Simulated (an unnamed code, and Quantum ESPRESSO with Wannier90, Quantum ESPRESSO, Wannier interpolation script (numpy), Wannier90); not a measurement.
# Do two codes agree on the Hall response of FeCo?

The same cell of FeCo goes through two programs. Which numbers are robust?

Calculated with the unnamed code, and Quantum ESPRESSO with Wannier90; PBE, plane waves, spinors with spin–orbit coupling; Wannier interpolation.

Most raw output is cut from this account.

## Step 1: The starting structure

The structure is cubic, space group Pm-3m (No. 221). Conventional cell: a = 2.857 Å, b = 2.857 Å, c = 2.857 Å, α = 90.00°, β = 90.00°, γ = 90.00°. Nearest to Fe lie 8 Co at 2.47 Å. Nearest to Co lie 8 Fe at 2.47 Å. Farther neighbours are not listed.

The cell is taken from the Crystallography Open Database. 

## Step 2: The state with spin–orbit coupling, the unnamed code

Anomalous and spin Hall currents need spin–orbit coupling here, so the states are spinors from the start. The run fixes the density and the energy scale for the windows of the Wannier step. With the coupling on, the direction of the moments lowers the symmetry and decides which components may be finite. A path through the zone is solved too, as a test for the model.

Starting order: parallel moments, majority spin along (0.00, 0.00, 1.00).

File input.yaml:

```yaml
crystal:
  lattice:
    - [2.857, 0.0, 0.0]
    - [0.0, 2.857, 0.0]
    - [0.0, 0.0, 2.857]
  atoms:
    - { symbol: Fe, position: [0.5, 0.5, 0.5], spin: 2.8, spin_axis: [0.0, 0.0, 1.0] }
    - { symbol: Co, position: [0.0, 0.0, 0.0], spin: 2.0, spin_axis: [0.0, 0.0, 1.0] }
kpoints:
  mp_grid: { grid: [7, 7, 7] }
  band_path:
    path:
      - [0.0, 0.0, 0.0]
      - [0.0, 0.5, 0.0]
      - [0.5, 0.5, 0.0]
      - [0.0, 0.0, 0.0]
      - [0.5, 0.5, 0.5]
      - [0.0, 0.5, 0.0]
    npoints: 15
scf:
  occupations: { method: fermi_dirac, width: 0.05 }
  n_extra_bands: 21
  max_iter: 120
hamiltonian:
  xc: pbe
  pseudopotentials: { kind: nc_fr }
magnetization:
  noncollinear: true
  spin_orbit: true
basis:
  ecutwfc: 1040.0
output:
  write_bands: true
  eigenvalues: true
checkpoint:
  write: ck
```

Run with:

```sh
dft run input.yaml --threads 2 --pin off --max-ram 6144MiB --backend cpu --events-out ev --progress --plain --runs-dir out
```

Run time: 57 s. Hardware: 2 threads of Arm Neoverse V1, shared host; peak memory 0.55 GiB.

Read from the output:

```
Fermi energy  : 18.41 eV
magnetization : 4.552 μB
```

The run ends ferromagnetic, in the typed pattern.

The cutoff lies under the one recommended for these potentials, to save time; total energies need not be converged at it.

## Step 3: The Wannier set

The dense sums are done on a tight-binding model made from this coarse mesh. The frozen window covers the Fermi energy, where the model has to be best; the outer window reaches high to give the trial orbitals states to project on.

Trial orbitals: Fe 4s, Fe 4p, Fe 3d, Co 4s, Co 4p and Co 3d (36 spinor functions). The windows are counted from the Fermi energy of the run before: outer to 48.0 eV above it, frozen to 3.0 eV.

input.yaml, the sections that differ from step 2:

```yaml
kpoints:
  mp_grid: { grid: [7, 7, 7] }
checkpoint:
  read: ck
  post_process_only: true
output:
  wannier:
    kmesh: [5, 5, 5]
    projections:
      - { species: Fe, l: s, shell: 4 }
      - { species: Fe, l: p, shell: 4 }
      - { species: Fe, l: d, shell: 3 }
      - { species: Co, l: s, shell: 4 }
      - { species: Co, l: p, shell: 4 }
      - { species: Co, l: d, shell: 3 }
    seedname: w
    disentanglement:
      window: [9.17, 66.41]
      frozen_window: [9.17, 21.41]
      conv_tol: 1.0e-07
      mix: 1.0
    minimise: true
    conv_tol: 1.0e-05
    max_iter: 1500
    write_tb: true
    ahc: { kmesh: [15, 15, 15], sigma_tolerance_s_per_cm: 50.0 }
# crystal, scf, hamiltonian, magnetization, basis: as in step 2
```

Wall time 2.4 min (2 threads); peak memory 1.4 GiB; 4.8 min of CPU time.

Read from the output:

* gauge-invariant spread: 20.05 Å²
* total spread: 24.80 Å²
* line searches of the spread: 30
* subspace iterations: 45
* mean miss of frozen states between mesh points: 0.004687 eV

The run warns that some states missed the solver's threshold; the test on the path below shows whether that reached the model.

## Step 4: Sums over the zone

The Berry curvature peaks sharply where spin–orbit coupling splits states near the Fermi energy, so the sum is repeated on finer meshes, and a temperature smooths the occupation step.

A script picks the subspace from the projections, lowers the spread by a short descent, and takes spin and orbital operators from the orthonormalised projections. Pairs of states closer than 0.02 eV are damped in the spin and orbital sums (the key broadening serves the optics alone). Meshes are rounded to multiples of the Wannier mesh, and the results are averaged over the point group, which imposes its zeros and equalities. The tops of the windows are set anew from the energies on the Wannier mesh. The key l_leaves_out drops the listed p shells from the orbital operator. Vectors are given as (σ_yz, σ_zx, σ_xy). The axis is that of the majority spin, which the programs print as a positive magnetization (up less down electrons); the magnetic moment of electrons points against their spin, so papers that count along it give the other sign.

File berry.in:

```
seed = w
model = projections
fermi_energy = 18.41393
temperature = 100
threads = 2
electrons = 17
moments = 0.000 -0.000 2.747  -0.000 -0.000 1.787
meshes = 20 20 20  40 40 40  65 65 65
reduce_mesh = true
outer_window = 9.17 66.16
frozen_window = 9.17 21.41
subspace_iterations = 15
spread_steps = 150
start = atomic
l_leaves_out = 2 5  # p shells of the metals
broadening = 0.1
plane = -0.0 -0.5 -0.5  0 1 0  0 0 1
plane_points = 61
node_window = 0.2
node_mesh = 14
tight_binding_limit = true
bands_file = bands.tsv
path = 0 0 0  0 0.5 0  0.5 0.5 0  0 0 0  0.5 0.5 0.5  0 0.5 0
check_window = 1.5
```

Run with:

```sh
python berry.py berry.in
```

Elapsed: 1.7 min, on 2 threads; peak memory 0.58 GiB.

The model follows the run's bands within 1.5 eV of the Fermi energy to 5.4 meV r.m.s. and 39 meV at worst, inside the 50 and 400 meV that were set as limits.

On the meshes from coarse to fine the Hall conductivity along the spin axis at 100 K reads -295, -415 and -237 S/cm. The last step changes it by about 75 %, so the sum is not converged.

On the meshes from coarse to fine the spin Hall component z:xy at 100 K reads -3, 10 and -1 (hbar/e) S/cm. The value is small, and the last step changes it by about 11.

T = 100 K, mesh [65, 65, 65]. Anomalous Hall conductivity, xy against shift of the Fermi energy, zero at the neutral filling:

```tsv
shift of the Fermi energy (eV)	anomalous Hall conductivity, xy (S/cm)
-1.50	970
-1.35	-57.2
-1.20	-661
-1.05	-73.9
-0.95	-223
-0.80	165
-0.65	-145
-0.50	-148
-0.35	-113
-0.20	-230
-0.05	-235
0.00	-237
0.05	-265
0.20	-1.8
0.35	-778
0.50	-848
0.65	-321
0.80	676
0.95	-98.2
1.05	201
1.20	272
1.35	112
1.50	-310
```

T = 100 K, mesh [65, 65, 65]. The spin Hall conductivity, z:xy by shift of the Fermi energy, zero at the neutral filling:

```tsv
shift of the Fermi energy (eV)	spin Hall conductivity, z:xy ((hbar/e) S/cm)
-1.50	247
-1.35	140
-1.20	129
-1.05	178
-0.95	177
-0.80	3.8
-0.65	24.5
-0.50	21.6
-0.35	37.2
-0.20	-23.5
-0.05	-7.7
0.00	-1.2
0.05	-0.7
0.20	207
0.35	-23
0.50	52.3
0.65	202
0.80	480
0.95	345
1.05	157
1.20	95.7
1.35	175
1.50	316
```

## Step 5: Self-consistent run, Quantum ESPRESSO

The second program starts from the same cell and the same pattern of moments (typed as fractions of the valence charge, somewhat larger).

Starting order: parallel moments, majority spin along (0.00, 0.00, 1.00).

File scf.in:

```
&control
  calculation = 'scf', prefix = 'w', outdir = './tmp', pseudo_dir = './pseudo'
/
&system
  ibrav = 0, nat = 2, ntyp = 2
  ecutwfc = 82
  occupations = 'smearing', smearing = 'fd', degauss = 0.003675
  nbnd = 55
  noncolin = .true., lspinorb = .true.
  starting_magnetization(1) = 0.262, angle1(1) = 0.0000, angle2(1) = 0.0000
  starting_magnetization(2) = 0.176, angle1(2) = 0.0000, angle2(2) = 0.0000
/
&electrons
  conv_thr = 1e-09, mixing_beta = 0.4, mixing_mode = 'plain', electron_maxstep = 100
/
CELL_PARAMETERS angstrom
 2.85700000 0.00000000 0.00000000
 0.00000000 2.85700000 0.00000000
 0.00000000 0.00000000 2.85700000
ATOMIC_SPECIES
 Fe 1.0 Fe.upf
 Co 1.0 Co.upf
ATOMIC_POSITIONS crystal
 Fe 0.50000000 0.50000000 0.50000000
 Co 0.00000000 0.00000000 0.00000000
K_POINTS automatic
 7 7 7 0 0 0
```

Run with:

```sh
OMP_NUM_THREADS=1 mpirun -n 2 pw.x -nk 2 -in scf.in > scf.out
```

Read from the output:

```yaml
fermi_energy: 18.41 eV
magnetization: 0, 0, 4.55 μB
absolute_magnetization: 4.89 μB
```

The run ends ferromagnetic, in the typed pattern.

## Step 6: States on the Wannier mesh

This interface needs every point of a uniform mesh, without symmetry, and many empty states for the outer window.

File nscf.in:

```
&control
  calculation = 'nscf', prefix = 'w', outdir = './tmp', pseudo_dir = './pseudo', verbosity = 'low'
/
&system
  ibrav = 0, nat = 2, ntyp = 2
  ecutwfc = 82
  occupations = 'smearing', smearing = 'fd', degauss = 0.003675
  nbnd = 90
  noncolin = .true., lspinorb = .true.
  starting_magnetization(1) = 0.262, angle1(1) = 0.0000, angle2(1) = 0.0000
  starting_magnetization(2) = 0.176, angle1(2) = 0.0000, angle2(2) = 0.0000
  nosym = .true., noinv = .true.
/
&electrons
  conv_thr = 1e-09, mixing_beta = 0.4, mixing_mode = 'plain', electron_maxstep = 100, diago_full_acc = .true.
/
CELL_PARAMETERS angstrom
 2.85700000 0.00000000 0.00000000
 0.00000000 2.85700000 0.00000000
 0.00000000 0.00000000 2.85700000
ATOMIC_SPECIES
 Fe 1.0 Fe.upf
 Co 1.0 Co.upf
ATOMIC_POSITIONS crystal
 Fe 0.50000000 0.50000000 0.50000000
 Co 0.00000000 0.00000000 0.00000000
K_POINTS crystal
125
 0.0000000000 0.0000000000 0.0000000000 0.00800000
 0.0000000000 0.0000000000 0.2000000000 0.00800000
 0.0000000000 0.0000000000 0.4000000000 0.00800000
 ... (the rest of the uniform mesh)
```

Run with:

```sh
OMP_NUM_THREADS=1 mpirun -n 2 pw.x -nk 2 -in nscf.in > nscf.out
```

## Step 7: Overlaps, projections and spin matrices

Overlaps between neighbouring points give spreads and the position operator; the spin matrices serve the spin current.

File pw2wan.in:

```
&inputpp
  outdir = './tmp', prefix = 'w', seedname = 'w'
  write_mmn = .true., write_amn = .true., write_spn = .true., spn_formatted = .true.
/
```

Run with:

```sh
OMP_NUM_THREADS=1 mpirun -n 2 pw2wannier90.x -in pw2wan.in > pw2wannier90.out
```

## Step 8: Wannier90

The subspace is chosen for smoothness across the zone with the frozen states kept; with no localisation steps the functions are the projections of the trial orbitals on that subspace.

File w.win:

```
num_wann = 36
num_bands = 74
exclude_bands = 1-16
dis_win_max = 68.38
dis_froz_max = 21.41
dis_num_iter = 40
dis_conv_tol = 1e-7
dis_mix_ratio = 0.8
num_iter = 0
conv_tol = 1e-6
conv_window = 4
num_print_cycles = 50
guiding_centres = true
spinors = true
spn_formatted = true
write_u_matrices = true
begin projections
f=0.500000,0.500000,0.500000:s;p;d
f=0.000000,0.000000,0.000000:s;p;d
end projections
begin unit_cell_cart
ang
 2.85700000 0.00000000 0.00000000
 0.00000000 2.85700000 0.00000000
 0.00000000 0.00000000 2.85700000
end unit_cell_cart
begin atoms_frac
Fe 0.50000000 0.50000000 0.50000000
Co 0.00000000 0.00000000 0.00000000
end atoms_frac
mp_grid = 5 5 5
begin kpoints
 0.0000000000 0.0000000000 0.0000000000
 0.0000000000 0.0000000000 0.2000000000
 0.0000000000 0.0000000000 0.4000000000
 ... (the rest of the uniform mesh)
end kpoints
```

Run with:

```sh
OMP_NUM_THREADS=1 mpirun -n 2 wannier90.x w > wannier90.out
```

Wannier90's subspace iteration was stopped at its cap, which is common practice; the check of the interpolation is the first test of the model.

Numbers from this step:

* gauge-invariant spread: 19.67 Å²
* diagonal spread: 2.21e-6 Å²
* off-diagonal spread: 16.36 Å²
* total spread: 36.03 Å²

Interpolated by postw90 (geninterp) along a path through the zone, the model misses the run's bands near the Fermi energy by 7.9 meV r.m.s. (86 meV at most).

## Step 9: Interpolation on dense meshes

The same sums are made on Wannier90's model.

A script takes Wannier90's subspace and gauge as they are, with no iterations of its own, and reads the exact spin matrices. Pairs of states closer than 0.02 eV are damped in the spin and orbital sums (the key broadening serves the optics alone). Meshes are rounded to multiples of the Wannier mesh, and the results are averaged over the point group, which imposes its zeros and equalities. Vectors are given as (σ_yz, σ_zx, σ_xy). The axis is that of the majority spin, which the programs print as a positive magnetization (up less down electrons); the magnetic moment of electrons points against their spin, so papers that count along it give the other sign.

File berry.in:

```
seed = w
model = wannier90
reduce_mesh = true
fermi_energy = 18.41456
temperature = 100
threads = 2
electrons = 17
moments = 0.000 0.000 2.872  -0.000 0.000 1.821
meshes = 20 20 20  40 40 40  65 65 65
outer_window = 9.12 68.38
frozen_window = 9.12 21.41
broadening = 0.1
plane = -0.5 -0.5 -0.0  1 0 0  0 1 0
plane_points = 61
node_window = 0.2
node_mesh = 14
```

Run with:

```sh
python berry.py berry.in
```

It took 87 s on 2 threads; peak memory 0.59 GiB; 2.6 min of CPU time.

The model follows the run's bands within 1.5 eV of the Fermi energy to 7.9 meV r.m.s. and 86 meV at worst, inside the 50 and 400 meV that were set as limits.

On the meshes from coarse to fine the Hall conductivity along the spin axis at 100 K reads -309, -393 and -246 S/cm. The last step changes it by about 60 %, so the sum is not converged.

On the meshes from coarse to fine the spin Hall component z:xy at 100 K reads 1, 8 and 1 (hbar/e) S/cm. The value is small, and the last step changes it by about 6.

## Step 10: The two chains compared

Potentials: norm-conserving in the unnamed code, norm-conserving in Quantum ESPRESSO (the same PseudoDojo files). Cutoffs 1040 and 1115.7 eV, self-consistent meshes 7×7×7 and 7×7×7, smearing 0.05 and 0.05 eV.

```tsv
quantity	unnamed code	Quantum ESPRESSO
Hall conductivity along the spin axis (S/cm)	-237	-246
spin Hall conductivity ((hbar/e) S/cm)	-1	1
miss along the path near the Fermi energy, r.m.s. (eV)	0.005362	0.0079
```

The runs together. Table of anomalous Hall conductivity by shift of the Fermi energy, zero at the neutral filling:

```tsv
shift of the Fermi energy (eV)	unnamed code (S/cm)	Quantum ESPRESSO (S/cm)
-1.50	970	1017
-1.40	-173	-163
-1.35	-57.2	-89.5
-1.25	-490	-412
-1.20	-661	-654
-1.10	-96.8	-373
-1.00	-351	-330
-0.95	-223	-277
-0.85	2.4	23.8
-0.75	-122	-95.3
-0.70	-125	-149
-0.60	-100	-98.7
-0.55	-52	-107
-0.45	-92.1	-133
-0.35	-113	-109
-0.30	-120	-111
-0.20	-230	-226
-0.10	-224	-219
-0.05	-235	-173
0.00	-237	-246
0.05	-265	-277
0.10	-297	-290
0.20	-1.8	-30.3
0.30	-390	-276
0.35	-778	-737
0.45	-869	-914
0.55	-425	-482
0.60	-252	-341
0.70	-68	-150
0.75	-38.9	74
0.85	417	356
0.95	-98.2	-71.9
1.00	-241	143
1.10	-4.7	14.9
1.20	272	359
1.25	209	106
1.35	112	-51
1.40	-76	-78.7
1.50	-310	-262
```

## Step 11: Results

| Property | Result |
| --- | --- |
| Hall conductivity along the spin axis, the unnamed code | -237 S/cm |
| Hall conductivity along the spin axis, Quantum ESPRESSO | -246 S/cm |
| spin Hall conductivity, the unnamed code | -1 (hbar/e) S/cm |
| spin Hall conductivity, Quantum ESPRESSO | 1 (hbar/e) S/cm |

The Hall conductivities, -237 and -246, differ by 3.7 % of the larger, which lies inside the last mesh step of the sums (178), so no difference between the programs is shown. At the Fermi energy the spin Hall values are small in both programs, -1 and 1. In doubt for the unnamed code: the Hall value (not converged in the mesh) and the spin Hall value (its sign changes between the meshes; on the coarsest mesh the averaging over the point group removed a part that isn't small against it). A shift of the Fermi energy by ±0.1 eV moves the largest component of the unnamed-code model between -297 and -224 S/cm. In doubt for Quantum ESPRESSO: the Hall value (not converged in the mesh) and the spin Hall value (on the coarsest mesh the averaging over the point group removed a part that isn't small against it). Over the scan the two curves (xy) lie furthest apart at a shift of 1.05 eV (201 against 7304), which is 97 % of the larger curve's peak; it is a single point of the scan and may be an artefact of the mesh. Both models are summed by one script on like meshes, so this tests the states and the Wannier functions, not the sum. The spin operators differ too: projected for the unnamed code, exact for Quantum ESPRESSO. postw90, at 0 K, on coarse meshes and at the typed Fermi energy, gives a Hall vector of (0, 0, -300) S/cm on 15×15×15 and a spin Hall component z:xy of -2.7 on 15×15×15; sums at 0 K on such meshes scatter, so these are rough checks. The self-consistent runs give net moments of 4.55 and 4.55 μB a cell. In the results only the spin Hall component with the spin along the moments is given; where spin–orbit splittings are small, it also hangs on the damping of close pairs (0.02 eV here). Only the intrinsic part is computed; wherever there are carriers, scattering adds side-jump and skew parts of either sign. The typed magnetic state was kept; it was not shown to be the lowest, and a real sample may order otherwise.

[Logs and program files are shortened in this print: banners, set-up blocks, solver, clock and traceback lines can be left out without a mark of their own.]

[Logs are printed without paths, hosts, clocks, repeated set-up lines and the standing remarks that a program may print on its own settings, such as how far it seeks lower states.]

[Hosts, paths, dates, database ids (printed as entryN), source tags and the programs' standing remarks are cut or masked in the printed files.]

[Where a cell is said to come from a database of computed structures, the database is the Materials Project.]

[Lattice constants of own cells that a recipe calls measured were typed without a cited source.]

[This study's Quantum ESPRESSO runs used version 7.5.]
